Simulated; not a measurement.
# HCl (Fmmm): phonons up a ladder of methods, part 2 of 2

Which level is worth its cost for the vibrations of HCl (Fmmm)?

DFT PBEsol, scalar-relativistic, plane waves, PAW (the session's first sound run).

So far, highest frequency on the path or at a solved wavevector (cm⁻¹): step 5 (phonons at this level, level PBEsol, PAW) 1945.

The database entry behind the starting cell is an old determination (1933), so it need not match the best structure at ambient conditions.

## 9. Phonons at this level, level PBE, PAW

Input file input.yaml:

```yaml
crystal:
  lattice:
    - [0.0, 4.1272445845, 4.1272135127]
    - [1.5390050229, 0.0, 4.1272135127]
    - [1.5390050229, 4.1272445845, 0.0]
  atoms:
    - { symbol: H, position: [0.0, 0.0, 0.0] }
    - { symbol: Cl, position: [0.5, 0.5, 0.5] }
kpoints:
  mp_grid: { grid: [8, 8, 8] }
hamiltonian:
  xc: pbe
scf:
  occupations: { method: fixed }
output:
  eigenvalues: true
phonons:
  method: dfpt
  dielectric: true
  rigid_motions: translations
  raman: true
  qmesh: [2, 2, 2]
  temperatures: { t_max: 1000, t_step: 50 }
  qpath:
    path:
      - [[0.0, 0.0, 0.0], [0.49999624, 0.49999812, -1.88e-06], [-7.53e-06, 0.49999624, -0.50000376], [0.0, 0.0, 0.0], [0.0, -0.31952371, -0.31952371]]
      - [[-7.53e-06, 0.31951995, -0.68048005], [-7.53e-06, 0.49999624, -0.50000376]]
      - [[0.49999624, 0.49999812, -1.88e-06], [0.49999624, 0.24999812, -0.25000188], [-3.76e-06, -1.88e-06, -0.50000188], [0.0, 0.0, 0.0]]
    npoints: 10
```

The run is started by

```
> dft run input.yaml --threads 4 --pin off --max-ram 7168MiB --backend cpu --events-out ev --progress --plain --runs-dir out
```

Wall time 2.6 min (4 threads of Arm Neoverse V2, shared host); peak memory 4.5 GiB.

The run ended with an error after its SCF cycle had converged; no result of it is taken.

The program's message: “memory limit exceeded: the `dfpt response` phase needs 8.73 GiB against the run's memory maximum of 7.00 GiB; largest carriers: field second order 3.77 GiB, field directions in a basis 2.33 GiB, scf s …”

## 10. Phonons at this level, level PBE, PAW

Edit input.yaml of step 9 so:

```diff
@@ -20,3 +20,2 @@
   rigid_motions: translations
-  raman: true
   qmesh: [2, 2, 2]
```

Run time: 2.5 min. Hardware: 4 threads; peak memory 4.4 GiB; 9.7 min of CPU time.

Without the LO-TO term. Patterns of degenerate modes are one choice out of their space. The modes at Γ (shares of kinetic energy by element, %) (negative means imaginary):

| mode | frequency (cm⁻¹) | symmetry | H % | Cl % |
| --- | --- | --- | --- | --- |
| 1 | -2131.1 | B3u | 97 | 3 |
| 2 | -910.1 | not assigned | 97 | 3 |
| 3 | -910.1 | not assigned | 97 | 3 |
| 4 | 0.0 | acoustic | 3 | 97 |
| 5 | 0.0 | acoustic | 3 | 97 |
| 6 | 0.0 | acoustic | 3 | 97 |

Displacements in mode 1 (-2131.1 cm⁻¹), the largest set to 1:
```
H1   1.00  0.00  0.00
Cl2 -0.03  0.00  0.00
```

Displacements in mode 2 (-910.1 cm⁻¹), the largest set to 1:
```
H1   0.00  0.00  1.00
Cl2  0.00  0.00 -0.03
```

The highest optical mode at the zone centre (no LO-TO term) is -910.1 cm⁻¹, +0.9 cm⁻¹ against the base run, at a volume +20.4 % from the base. Acoustic zeros apart, the lowest mode solved is imaginary, 2131.1i cm⁻¹, so the energy falls along it.

The log warns of the k mesh: “the force constants stand on the 8×8×8 k-mesh, whose period is 9.30 times the interband length at k = (0.0000, -0.5000, -0.5000), direct gap 3.307 eV, under 14: take them and everything formed from them as unconverged”.

## 11. Relaxation at the next level, level PBE+D4, PAW, dispersion d4

PBE is the common GGA; it tends to give cells a little large. A dispersion correction is added, which pulls weakly bound parts together and so changes the cell and the soft modes. The cell is relaxed at this level first, starting from the base cell; the level goes from PBEsol, PAW to PBE+D4, PAW. More than one thing changes, so a shift can't be laid on one alone.

This step: DFT PBE+D4, scalar-relativistic, plane waves, PAW.

Input file input.yaml:

```yaml
crystal:
  lattice:
    - [0.0, 3.7676014289, 3.7677659897]
    - [1.5335270859, 0.0, 3.7677659897]
    - [1.5335270859, 3.7676014289, 0.0]
  atoms:
    - { symbol: H, position: [0.0, 0.0, 0.0] }
    - { symbol: Cl, position: [0.5, 0.5, 0.5] }
kpoints:
  mp_grid: { grid: [8, 8, 8] }
hamiltonian:
  xc: pbe
  dispersion: d4
scf:
  occupations: { method: fixed }
output:
  forces: true
  stress: true
  eigenvalues: true
relax:
  adjacent_minimum: "off"
  f_tol: 0.001
  max_steps: 60
  cell: { stress_tol: 0.01 }
```

Run time: 5.7 s. Hardware: 4 threads; peak memory 0.32 GiB; 21 s of CPU time.

The steps of the relaxation:

| step | energy less that of the first step (eV) | largest force component (eV/Å) | pressure (GPa) | volume (Å³) |
| --- | --- | --- | --- | --- |
| 1 | 0.0000 | 0.0000 | -0.07 | 43.54 |
| 2 | -0.0014 | 0.0000 | -0.14 | 42.98 |
| 3 | -0.0058 | 0.0000 | -0.17 | 38.98 |
| 4 | -0.0059 | 0.0000 | -0.08 | 39.67 |
| 5 | -0.0060 | 0.0000 | -0.02 | 39.47 |
| 6 | -0.0060 | 0.0000 | 0.00 | 39.42 |
| 7* | -0.0051 | 0.0000 | -0.01 | 39.42 |
| 8 | -0.0052 | 0.0000 | 0.00 | 39.23 |
| 9* | -0.0051 | 0.0000 | 0.00 | 39.23 |

Relaxation steps marked * repeat the geometry before them on a plane-wave basis chosen anew for their cell, so energy and pressure can jump there.

The run keeps the 8 symmetry operations that it works with, so distortions that break them were not tested.

| conventional cell, symmetrised | before | after | change |
| --- | --- | --- | --- |
| a (Å) | 5.328 | 5.053 | -5.2 % |
| b (Å) | 5.328 | 5.053 | -5.2 % |
| c (Å) | 3.067 | 3.072 | +0.2 % |
| volume (Å³/atom) | 21.77 | 19.62 | -9.9 % |

The relaxed structure:

```xyz
2
Lattice="0.0000 3.5733 3.5733 1.5362 0.0000 3.5733 1.5362 3.5733 0.0000" Properties=species:S:1:pos:R:3 pbc="T T T"
H     0.0000    0.0000    0.0000
Cl    1.5362    3.5733    3.5733
```

The volume is 19.62 Å³/atom, -9.9 % against the base level.

The cell shrank by 9.9 % in volume.

## 12. Phonons at this level, level PBE+D4, PAW, dispersion d4

Input file input.yaml:

```yaml
crystal:
  lattice:
    - [0.0, 3.573315806, 3.5733151856]
    - [1.5361991724, 0.0, 3.5733151856]
    - [1.5361991724, 3.573315806, 0.0]
  atoms:
    - { symbol: H, position: [0.0, 0.0, 0.0] }
    - { symbol: Cl, position: [0.5, 0.5, 0.5] }
kpoints:
  mp_grid: { grid: [8, 8, 8] }
hamiltonian:
  xc: pbe
  dispersion: d4
scf:
  occupations: { method: fixed }
output:
  eigenvalues: true
phonons:
  method: dfpt
  dielectric: true
  rigid_motions: translations
  raman: true
  qmesh: [2, 2, 2]
  temperatures: { t_max: 1000, t_step: 50 }
  qpath:
    path:
      - [[0.0, 0.0, 0.0], [0.49999991, 0.49999996, -4.0e-08], [-1.7e-07, 0.49999991, -0.50000009], [0.0, 0.0, 0.0], [0.0, -0.34241072, -0.34241072]]
      - [[-1.7e-07, 0.34241063, -0.65758937], [-1.7e-07, 0.49999991, -0.50000009]]
      - [[0.49999991, 0.49999996, -4.0e-08], [0.49999991, 0.24999996, -0.25000004], [-9.0e-08, -4.0e-08, -0.50000004], [0.0, 0.0, 0.0]]
    npoints: 10
```

Elapsed: 5.9 min, on 4 threads; peak memory 4.1 GiB; 23 min of CPU time.

The highest optical mode at the zone centre (no LO-TO term) is -919.5 cm⁻¹, -8.6 cm⁻¹ against the base run, at a volume -9.9 % from the base. Acoustic zeros apart, the lowest mode solved is imaginary, 2119.9i cm⁻¹, so the energy falls along it.

The log warns of the k mesh: “the force constants stand on the 8×8×8 k-mesh, whose period is 9.23 times the interband length at k = (0.0000, -0.5000, -0.5000), direct gap 3.265 eV, under 14: take them and everything formed from them as unconverged”.

## 13. Side by side

Times are for 4 threads of Arm Neoverse V2, shared host. The runs compared:

| no. | level | highest optical mode at the zone centre (no LO-TO term) (cm⁻¹) | volume per atom (Å³) | lowest optical zone-centre mode (cm⁻¹) | time | memory (GiB) |
| --- | --- | --- | --- | --- | --- | --- |
| 1 | PBEsol, PAW | -911.0 | 21.77 | -1974 | 15 min | 5.8 |
| 2 | LDA, PAW | -913.6 | 16.38 | -1875 | 4.9 min | 3.7 |
| 3 | PBE, PAW | -910.1 | 26.22 | -2131 | 2.5 min | 4.4 |
| 4 | PBE+D4, PAW | -919.5 | 19.62 | -2119 | 5.9 min | 4.1 |

The runs together. The phonon density of states by wavenumber; read off at these points; values in 1/cm⁻¹/cell:

| wavenumber (cm⁻¹) | PBEsol, PAW | LDA, PAW | PBE, PAW | PBE+D4, PAW |
| --- | --- | --- | --- | --- |
| -1800.0 | 2.6e-4 | 5.9e-4 | 2.0e-4 | 2.2e-4 |
| -1600.0 | 2.0e-4 | 2.6e-4 | 1.5e-4 | 1.6e-4 |
| -1400.0 | 1.5e-4 | 1.8e-4 | 1.3e-4 | 1.5e-4 |
| -1200.0 | 1.5e-4 | 1.8e-4 | 1.3e-4 | 1.5e-4 |
| -1000.0 | 1.8e-4 | 2.2e-4 | 1.7e-4 | 1.8e-4 |
| -875.0 | 0.00571 | 0.00539 | 0.00585 | 0.00538 |
| -800.0 | 0.00246 | 0.00254 | 0.00238 | 0.00227 |
| -600.0 | 0.00148 | 0.00152 | 0.00149 | 0.00147 |
| -400.0 | 0.00123 | 0.00130 | 0.00126 | 0.00123 |
| -200.0 | 0.00706 | 0.00627 | 0.00726 | 0.00707 |
| -175.0 | 0.0108 | 0.00965 | 0.0110 | 0.0109 |
| 0.0 | 0.007 | 0.00192 | 0.00829 | 0.00364 |
| 25.0 | 0.0137 | 0.00337 | 0.0120 | 0.00673 |
| 75.0 | 0.00888 | 0.0123 | 0.00662 | 0.0140 |
| 200.0 | 0.00335 | 0.00394 | 0.00272 | 0.00354 |
| 400.0 | 0.00372 | 0.00432 | 0.00342 | 0.00387 |
| 600.0 | 0.00395 | 0.00338 | 0.00281 | 0.00338 |
| 625.0 | 0.00541 | 0.00285 | 0.00351 | 0.00451 |
| 800.0 | 1.1e-4 | 1.3e-4 | 1.1e-4 | 1.1e-4 |
| 1000.0 | 1.3e-4 | 1.5e-4 | 1.3e-4 | 1.3e-4 |
| 1200.0 | 1.8e-4 | 2.2e-4 | 1.6e-4 | 2.1e-4 |
| 1400.0 | 2.6e-4 | 3.1e-4 | 2.4e-4 | 3.0e-4 |
| 1600.0 | 4.1e-4 | 5.1e-4 | 3.8e-4 | 5.0e-4 |
| 1800.0 | 0.00109 | 0.00128 | 0.00350 | 0.00347 |
| 1875.0 | 0.00594 | 0.00388 | 0.00206 | 4.0e-4 |

The runs together, line Cl. The partial phonon density of states, Cl by wavenumber; read off at these points; values in 1/cm⁻¹/cell:

| wavenumber (cm⁻¹) | PBEsol, PAW | LDA, PAW | PBE, PAW | PBE+D4, PAW |
| --- | --- | --- | --- | --- |
| -1800.0 | 1.7e-5 | 1.1e-5 | 0 | 0 |
| -1600.0 | 0 | 0 | 1.6e-6 | 1.0e-5 |
| -1400.0 | 1.0e-5 | 1.0e-5 | 5.0e-6 | 0 |
| -1200.0 | 0 | 0 | 0 | 0 |
| -1000.0 | 0 | 1.0e-5 | 0 | 1.6e-6 |
| -800.0 | 1.1e-4 | 1.2e-4 | 1.1e-4 | 1.1e-4 |
| -600.0 | 3.5e-5 | 7.8e-5 | 4.3e-5 | 4.8e-5 |
| -400.0 | 3.7e-4 | 7.1e-4 | 2.5e-4 | 4.5e-4 |
| -200.0 | 0.00639 | 0.00447 | 0.00690 | 0.00597 |
| -175.5 | 0.00778 | 0.00681 | 0.00743 | 0.00715 |
| 0.0 | 0.00518 | 0.00190 | 0.00736 | 0.00304 |
| 50.5 | 0.0118 | 0.00758 | 0.0110 | 0.0104 |
| 75.6 | 0.00961 | 0.0104 | 0.00859 | 0.0116 |
| 100.7 | 0.00688 | 0.0107 | 0.00623 | 0.00958 |
| 200.0 | 0.00310 | 0.00375 | 0.00239 | 0.00298 |
| 400.0 | 0.00246 | 0.00282 | 0.00223 | 0.00254 |
| 427.2 | 0.00264 | 0.00319 | 0.00242 | 0.00267 |
| 600.0 | 2.0e-5 | 1.3e-5 | 2.4e-5 | 3.1e-5 |
| 800.0 | 0 | 0 | 0 | 1.0e-5 |
| 1000.0 | 1.0e-5 | 0 | 1.0e-5 | 1.0e-5 |
| 1200.0 | 1.0e-5 | 4.9e-6 | 1.0e-5 | 8.3e-6 |
| 1400.0 | 1.0e-5 | 1.0e-5 | 1.0e-5 | 1.0e-5 |
| 1600.0 | 1.0e-5 | 1.0e-5 | 2.0e-5 | 1.6e-5 |
| 1800.0 | 2.7e-5 | 1.0e-5 | 5.7e-5 | 3.9e-5 |
| 2000.0 | 0 | - | - | - |

## 14. The ladder

All rungs together, with their cost.

Cost is the CPU time of the rung's last relaxation and its phonon run, which differ in method or in what they compute, so the costs are not like for like. Ladder, by row:

| level | volume (Å³/atom) | gap on mesh (eV) | highest optical mode at Γ (cm⁻¹) | lowest solved mode, acoustic zeros apart (cm⁻¹) | highest frequency (cm⁻¹) | zero-point energy (eV/cell) | mean ε∞ | core-minutes |
| --- | --- | --- | --- | --- | --- | --- | --- | --- |
| PBEsol, PAW | 21.77 | 2.888 | -911 | -1974 | 1945 | – | 3.775 | 45.6 |
| LDA, PAW | 16.38 | 2.337 | -913.6 | -1878 | 1927 | – | 4.624 | 19.6 |
| PBE, PAW | 26.21 | 2.931 | -910.1 | -2131 | 1927 | – | 3.316 | 10.2 |
| PBE+D4, PAW | 19.61 | 2.692 | -919.5 | -2120 | 1879 | – | 4.168 | 23.3 |

## 15. What came out

```yaml
highest_optical_mode_at_the_zone_centre_no_lo_to_term_pbesol_paw: -911 cm⁻¹
highest_optical_mode_at_the_zone_centre_no_lo_to_term_lda_paw: -914 cm⁻¹
highest_optical_mode_at_the_zone_centre_no_lo_to_term_pbe_paw: -910 cm⁻¹
highest_optical_mode_at_the_zone_centre_no_lo_to_term_pbe_d4_paw: -920 cm⁻¹
```

**Reading.** Across the rungs the highest optical mode at the zone centre (no LO-TO term) spans -920 cm⁻¹ (PBE+D4, PAW) to -910 cm⁻¹ (PBE, PAW), a spread of 1.0 % of the base value, while the cell spans 16.38 (LDA, PAW) to 26.22 Å³/atom (PBE, PAW). The structure has imaginary modes at every level. The phonon runs cost from 9.7 min (PBE, PAW) to 45 min (PBEsol, PAW) of CPU time. The rungs differ in method, mesh or in what they compute (field response, Raman tensors), so these times are not like for like. The lowest optical mode at Γ spans -2131 cm⁻¹ (PBE, PAW) to -1875 cm⁻¹ (LDA, PAW) (negative means imaginary). With the field response the log warns that the k mesh is coarse for the force constants too, so the frequencies may not be converged. The relaxed cell left the space group of the starting entry, even within 0.1 Å, so it may not be the phase that the entry, or a measurement on it, describes. In at least one run the field response is not settled by the k meshes in reach, so its dielectric tensor, Born charges and longitudinal modes are rough. In the phonons the program treats the change of the C6 weights of the dispersion term with coordination only in part. These are harmonic frequencies at zero temperature: anharmonic shifts, linewidths and thermal expansion are left out.

[Logs are printed without paths, hosts, clocks, repeated set-up lines and the standing remarks that a program may print on its own settings, such as how far it seeks lower states.]

[Hosts, paths, dates, database ids (printed as entryN), source tags and the programs' standing remarks are cut or masked in the printed files.]
